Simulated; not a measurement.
Computed results, one entry a study.

```
! title: Sc3InC (Pm-3m): from the cell to its phonons
! method: DFT PBEsol, scalar-relativistic, plane waves, PAW; PAW set soft_1
! program: unnamed code
! settings of one run: cutoff 420 eV, 8×8×8 k-mesh, 4×4×4 q-mesh, Methfessel-Paxton occupations, smearing width 0.2 eV, PAW set soft 1
! cost: 4 runs, 23 min in all on 4 threads of Arm Neoverse V1, shared host (the runs of this entry)
! notes: With no gap, or one that is small against the smearing, the frequencies hang on the k mesh and the smearing, most of all near Kohn anomalies. The PAW files were made for PBE and serve the other functionals too. These are harmonic frequencies at zero temperature: anharmonic shifts, linewidths and thermal expansion are left out.
! space group after relaxation (within 0.01 Å): Pm-3m
! volume per atom: 18.3 Å³
! electronic character: no gap on this mesh
! highest optical mode at the zone centre (no LO-TO term): 448 cm⁻¹
! lowest optical zone-centre mode: 140 cm⁻¹
! lowest mode on the q mesh (acoustic modes at Γ apart): 71.2 cm⁻¹
! highest frequency on the path or at a solved wavevector: 562 cm⁻¹
! zero-point energy per atom: 46.5 meV
! heat capacity at 300 K: 21.7 J/(mol atoms K)
! vibrational entropy at 300 K: 26.2 J/(mol atoms K)
! Debye temperature (second moment): 535 K
! imaginary modes on the 4×4×4 q mesh: none
CELL_PARAMETERS angstrom
4.50237 0.00000 0.00000
0.00000 4.50237 0.00000
0.00000 0.00000 4.50237
ATOMIC_POSITIONS crystal
Sc 0.50000 0.00000 0.50000
Sc 0.00000 0.50000 0.50000
Sc 0.50000 0.50000 0.00000
In 0.00000 0.00000 0.00000
C 0.50000 0.50000 0.50000
```

[Logs are printed without paths, hosts, clocks, repeated set-up lines and the standing remarks that a program may print on its own settings, such as how far it seeks lower states.]

[Hosts, paths, dates, database ids (printed as entryN), source tags and the programs' standing remarks are cut or masked in the printed files.]
